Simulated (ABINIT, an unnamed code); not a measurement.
# CsPbF3 (Pm-3m): G0W0 with ABINIT, start to end, part 3 of 3

Wanted: ground state, empty states, screening and self-energy for CsPbF3 (Pm-3m).

ABINIT 10.8.3; PBEsol and many-body steps on it, plane waves. Known limits of the many-body steps: not at the basis limit; exchange with frozen shells missing; no spin-orbit coupling; coarse k mesh.

So far. Step 4 (Empty states on the mesh, 2×2×2 mesh, 216 bands): On this mesh the gap is 2.530 eV. Step 5 (Screening, 2×2×2 mesh, 198 bands, screening to 176.9 eV): Local fields lower ε∞ by 15 %. On a Γ-centred mesh this coarse the value itself is usually too large, while a short band sum pulls it down.

## Step 6: Self-energy, 2×2×2 mesh, 198 bands, screening to 176.9 eV

The self-energy is evaluated for the states that the input lists, and the levels follow from it, in one-shot runs by the linearised quasiparticle equation.

This step: G0W0 on PBEsol, plane waves, norm-conserving pseudopotentials.

run.abi reads:

```
acell 3*1.0 Angstrom
rprim 
  4.774800000000 0.000000000000 0.000000000000
  0.000000000000 4.774800000000 0.000000000000
  0.000000000000 0.000000000000 4.774800000000
ntypat 3
znucl 55 82 9
natom 5
typat 1 2 3 3 3
xred 
  0.500000000000 0.500000000000 0.500000000000
  0.000000000000 0.000000000000 0.000000000000
  0.500000000000 0.000000000000 0.000000000000
  0.000000000000 0.500000000000 0.000000000000
  0.000000000000 0.000000000000 0.500000000000
pp_dirpath "pseudos"
pseudos "Cs.upf, Pb.upf, F.upf"
ecut 36
ngkpt 2 2 2
nshiftk 1
shiftk 0 0 0
kptopt 1
chksymbreak 0
istwfk *1
occopt 1
irdwfk 1
optdriver 4
nband 198
gwcalctyp 0
ecutsigx 36
symsigma 1
nkptgw 2
kptgw 
  0.5000000000 0.5000000000 0.5000000000
  0.0000000000 0.0000000000 0.0000000000
bdgw 
  19 25
  20 25
ecuteps 6.5
irdscr 1
ppmodel 1
indata_prefix "in"
outdata_prefix "out"
tmpdata_prefix "tmp"
```

Launch:

```bash
$ OMP_NUM_THREADS=1 mpirun -n 4 abinit run.abi > log
```

Numbers of over 12 decimals in the logs are rounded to 6 here.

Output:

```text
.Version 10.8.3 of ABINIT. v10.8.2 released Aug 2026.

 Symmetries : space group Pm -3 m (#221); Bravais cP (primitive cubic)
[... echo of the input left out ...]
== DATASET  1 ==================================================================
-   mpi_nproc: 4, omp_nthreads: 1 (-1 if OMP is not activated)

--- !DatasetInfo
iteration_state: {dtset: 1, }
dimensions: {natom: 5, nkpt: 4, mband: 198, nsppol: 1, nspinor: 1, nspden: 1, mpw: 7624, }
cutoff_energies: {ecut:  36.0, pawecutdg:  -1.0, }
electrons: {nelect:   4.40000000E+01, charge:   0.00000000E+00, occopt:   1.00000000E+00, tsmear:   1.00000000E-02, }

 SIGMA: Calculation of the GW corrections

 Based on a program developped by R.W. Godby, V. Olevano, G. Onida, and L. Reining.
 Incorporated in ABINIT by V. Olevano, G.-M. Rignanese, and M. Torrent.
.Using double precision arithmetic ; gwpc =  8

[... cell and pseudopotentials left out ...]
--------------------------------------------------------------------------------

 ==== K-mesh for the wavefunctions ====
 Number of points in the irreducible wedge :     4
[... list of points left out ...]
 Together with 48 symmetry operations and time-reversal symmetry
 yields     8 points in the full Brillouin Zone.

 ==== Q-mesh for screening function ====
 Number of points in the irreducible wedge :     4
[... list of points left out ...]
 Together with 48 symmetry operations and time-reversal symmetry
 yields     8 points in the full Brillouin Zone.

 vcoul_init : cutoff-mode = AUXILIARY_FUNCTION
 q-points for optical limit:   1
     1)      0.000010    0.000020    0.000030
 setmesh: FFT mesh size selected  =    50x   50x   50
          total number of points  =       125000

 Number of electrons calculated from density =   44.0000; Expected =   44.0000
 average of density, n =  0.059895
 r_s =    1.5855
 omega_plasma =   23.6075 [eV]

 === KS Band Gaps ===
  >>>> For spin  1
   Minimum direct gap =   2.5304 [eV], located at k-point      :   0.5000  0.5000  0.5000
   Fundamental gap    =   2.5304 [eV], Top of valence bands at :   0.5000  0.5000  0.5000
                                       Bottom of conduction at :   0.5000  0.5000  0.5000
 SIGMA fundamental parameters:
 PLASMON POLE MODEL  1
 number of plane-waves for SigmaX                 7521
 number of plane-waves for SigmaC and W            587
 number of plane-waves for wavefunctions          7521
 number of bands                                   198
 number of independent spin polarizations            1
 number of spinorial components                      1
 number of k-points in IBZ                           4
 number of q-points in IBZ                           4
 number of symmetry operations                      48
 number of k-points in BZ                            8
 number of q-points in BZ                            8
 number of frequencies for dSigma/dE                 9
 frequency step for dSigma/dE [eV]                0.25
 number of omega for Sigma on real axis              0
 max omega for Sigma on real axis  [eV]           0.00
 zcut for avoiding poles [eV]                     0.10

 EPSILON^-1 parameters (SCR file):
 dimension of the eps^-1 matrix on file            587
 dimension of the eps^-1 matrix used               587
 number of plane-waves for wavefunctions          7521
 number of bands                                   198
 number of q-points in IBZ                           4
 number of frequencies                               2
 number of real frequencies                          1
 number of imag frequencies                          1

 matrix elements of self-energy operator (all in [eV])

 Perturbative Calculation

--- !SelfEnergy_ee
iteration_state: {dtset: 1, }
kpoint     : [   0.500,    0.500,    0.500, ]
spin       : 1
KS_gap     :    2.530
QP_gap     :    4.120
Delta_QP_KS:    1.590
data: !SigmaeeData |
     Band     E0 <VxcDFT>   SigX SigC(E0)      Z dSigC/dE  Sig(E)    E-E0       E
       19  -0.527 -21.827 -29.360   5.995   0.760  -0.315 -22.996  -1.169  -1.696
       20  -0.527 -21.827 -29.360   5.995   0.760  -0.315 -22.996  -1.169  -1.696
       21  -0.527 -21.827 -29.360   5.995   0.760  -0.315 -22.996  -1.169  -1.696
       22   3.048 -21.458 -25.605   3.125   0.794  -0.260 -22.270  -0.811   2.237
       23   5.579  -9.904  -6.117  -2.869   0.848  -0.179  -9.125   0.778   6.357
       24   5.579  -9.904  -6.117  -2.869   0.848  -0.179  -9.125   0.778   6.357
       25   5.579  -9.904  -6.117  -2.869   0.848  -0.179  -9.125   0.778   6.357

--- !SelfEnergy_ee
iteration_state: {dtset: 1, }
kpoint     : [   0.000,    0.000,    0.000, ]
spin       : 1
KS_gap     :    8.096
QP_gap     :    9.898
Delta_QP_KS:    1.802
data: !SigmaeeData |
     Band     E0 <VxcDFT>   SigX SigC(E0)      Z dSigC/dE  Sig(E)    E-E0       E
       20  -0.689 -21.411 -28.788   5.850   0.762  -0.312 -22.574  -1.163  -1.852
       21  -0.689 -21.411 -28.788   5.850   0.762  -0.312 -22.574  -1.163  -1.852
       22  -0.689 -21.411 -28.788   5.850   0.762  -0.312 -22.574  -1.163  -1.852
       23   7.407  -7.730  -3.425  -3.561   0.859  -0.164  -7.092   0.639   8.046
       24   7.539  -7.580  -3.310  -3.392   0.858  -0.166  -6.827   0.753   8.292
       25   7.539  -7.580  -3.310  -3.392   0.858  -0.166  -6.827   0.753   8.292

== END DATASET(S) ==============================================================
================================================================================

 -outvars: echo values of variables after computation  --------
           etotal      0.0000000000E+00
            nband         198
             nkpt           4
          spgroup         221
 [... the other variables as echoed above ...]

 Calculation completed.
```

This step gave:

* G0W0 gap on the points computed: 4.12 eV
* starting gap on the mesh: 2.530 eV
* k of the valence top: 0.5, 0.5, 0.5
* k of the conduction bottom: 0.5, 0.5, 0.5
* Z at the valence top: 0.794
* Z at the conduction bottom: 0.848
* least direct G0W0 gap on the computed points: 4.12 eV

The gap on the mesh goes from 2.53 eV to 4.12 eV, a correction of +1.59 eV.

Limits: finite bands, cutoff and mesh; exchange with frozen shells missing; no spin-orbit coupling; coarse k mesh. v1 is the top filled band, c1 the lowest empty one. The levels before and after the correction (eV, zero at the valence-band top of each column):

```csv
,conduction bottom,valence top
Kohn-Sham,2.53,0.00
G0W0,4.12,0.00
```

```csv
,level,energy (eV)
Kohn-Sham,(0.5 0.5 0.5) v4-v2,-3.575
Kohn-Sham,(0.5 0.5 0.5) v1,0.000
Kohn-Sham,(0.5 0.5 0.5) c1-c3,2.530
G0W0,(0.5 0.5 0.5) v4-v2,-3.933
G0W0,(0.5 0.5 0.5) v1,0.000
G0W0,(0.5 0.5 0.5) c1-c3,4.120
```

## Step 8: Outcome

```json
{
 "PBEsol gap": "2.53 eV, direct",
 "G0W0 gap on the mesh": "4.12 eV",
 "GW settings": "2×2×2 mesh, 198 bands, screening to 176.9 eV, Godby-Needs plasmon pole",
 "known limits": "not at the basis limit; exchange with frozen shells missing; no spin-orbit coupling; coarse k mesh"
}
```

In words: G0W0 moves the gap on the mesh from 2.53 eV to 4.12 eV (+1.59 eV), with Z of 0.79 and 0.85 at the edges. Local fields lower the RPA ε∞ on this mesh from 5.19 to 4.44; a Γ-centred mesh this coarse tends to raise both, most where the direct gap is narrow, while a short band sum lowers them. Only 2 of the mesh's irreducible points were corrected, so a valley elsewhere could overtake. Bands and cutoff are finite, so the gap is not at the basis limit. The miss can reach some tenths of an eV and take either sign; the mesh is an error of its own. In the G0W0 run levels were corrected at 2 k points alone, so a gap called «on the mesh» is the least over those, and an edge elsewhere would be missed. The 2×2×2 mesh is coarse for this cell, which bears on the long-range parts of exchange and screening. Where an edge is built on 6p states of lead, bismuth or thallium, scalar-relativistic gaps usually stand too wide, by a few tenths to over one eV. This is the ideal cubic cell; many perovskites, halides above all, are cubic only on average, and local tilts or off-centring can widen the gap. The norm-conserving file of at least one element keeps a d shell over frozen s and p shells of the same row. Exchange with those shells is missing from the self-energy, an error of 0.3 to 0.9 eV in cases checked, whose sign depends on which edge lies on those atoms. The many-body steps are scalar-relativistic: spin-orbit coupling is not in them.

[Paths, hosts, dates, memory and timing lines, banners, echoed tables and standing remarks are left out of the program output.]

[Logs are printed without paths, hosts, clocks, repeated set-up lines and the standing remarks that a program may print on its own settings, such as how far it seeks lower states.]

[Runs of the session that timed out or met a known fault of the program may be left out.]

[Hosts, paths, dates, database ids (printed as entryN), source tags and the programs' standing remarks are cut or masked in the printed files.]

[G0W0 gaps are taken among the corrected bands and points alone; a level outside them can change the order at an edge.]

[Where the unnamed code stands beside ABINIT at settings called matched, ABINIT's density can come from a denser mesh and the files from another edition; pairs whose starting gaps differed by over 0.03 eV were left out, so agreement reads better than it is.]
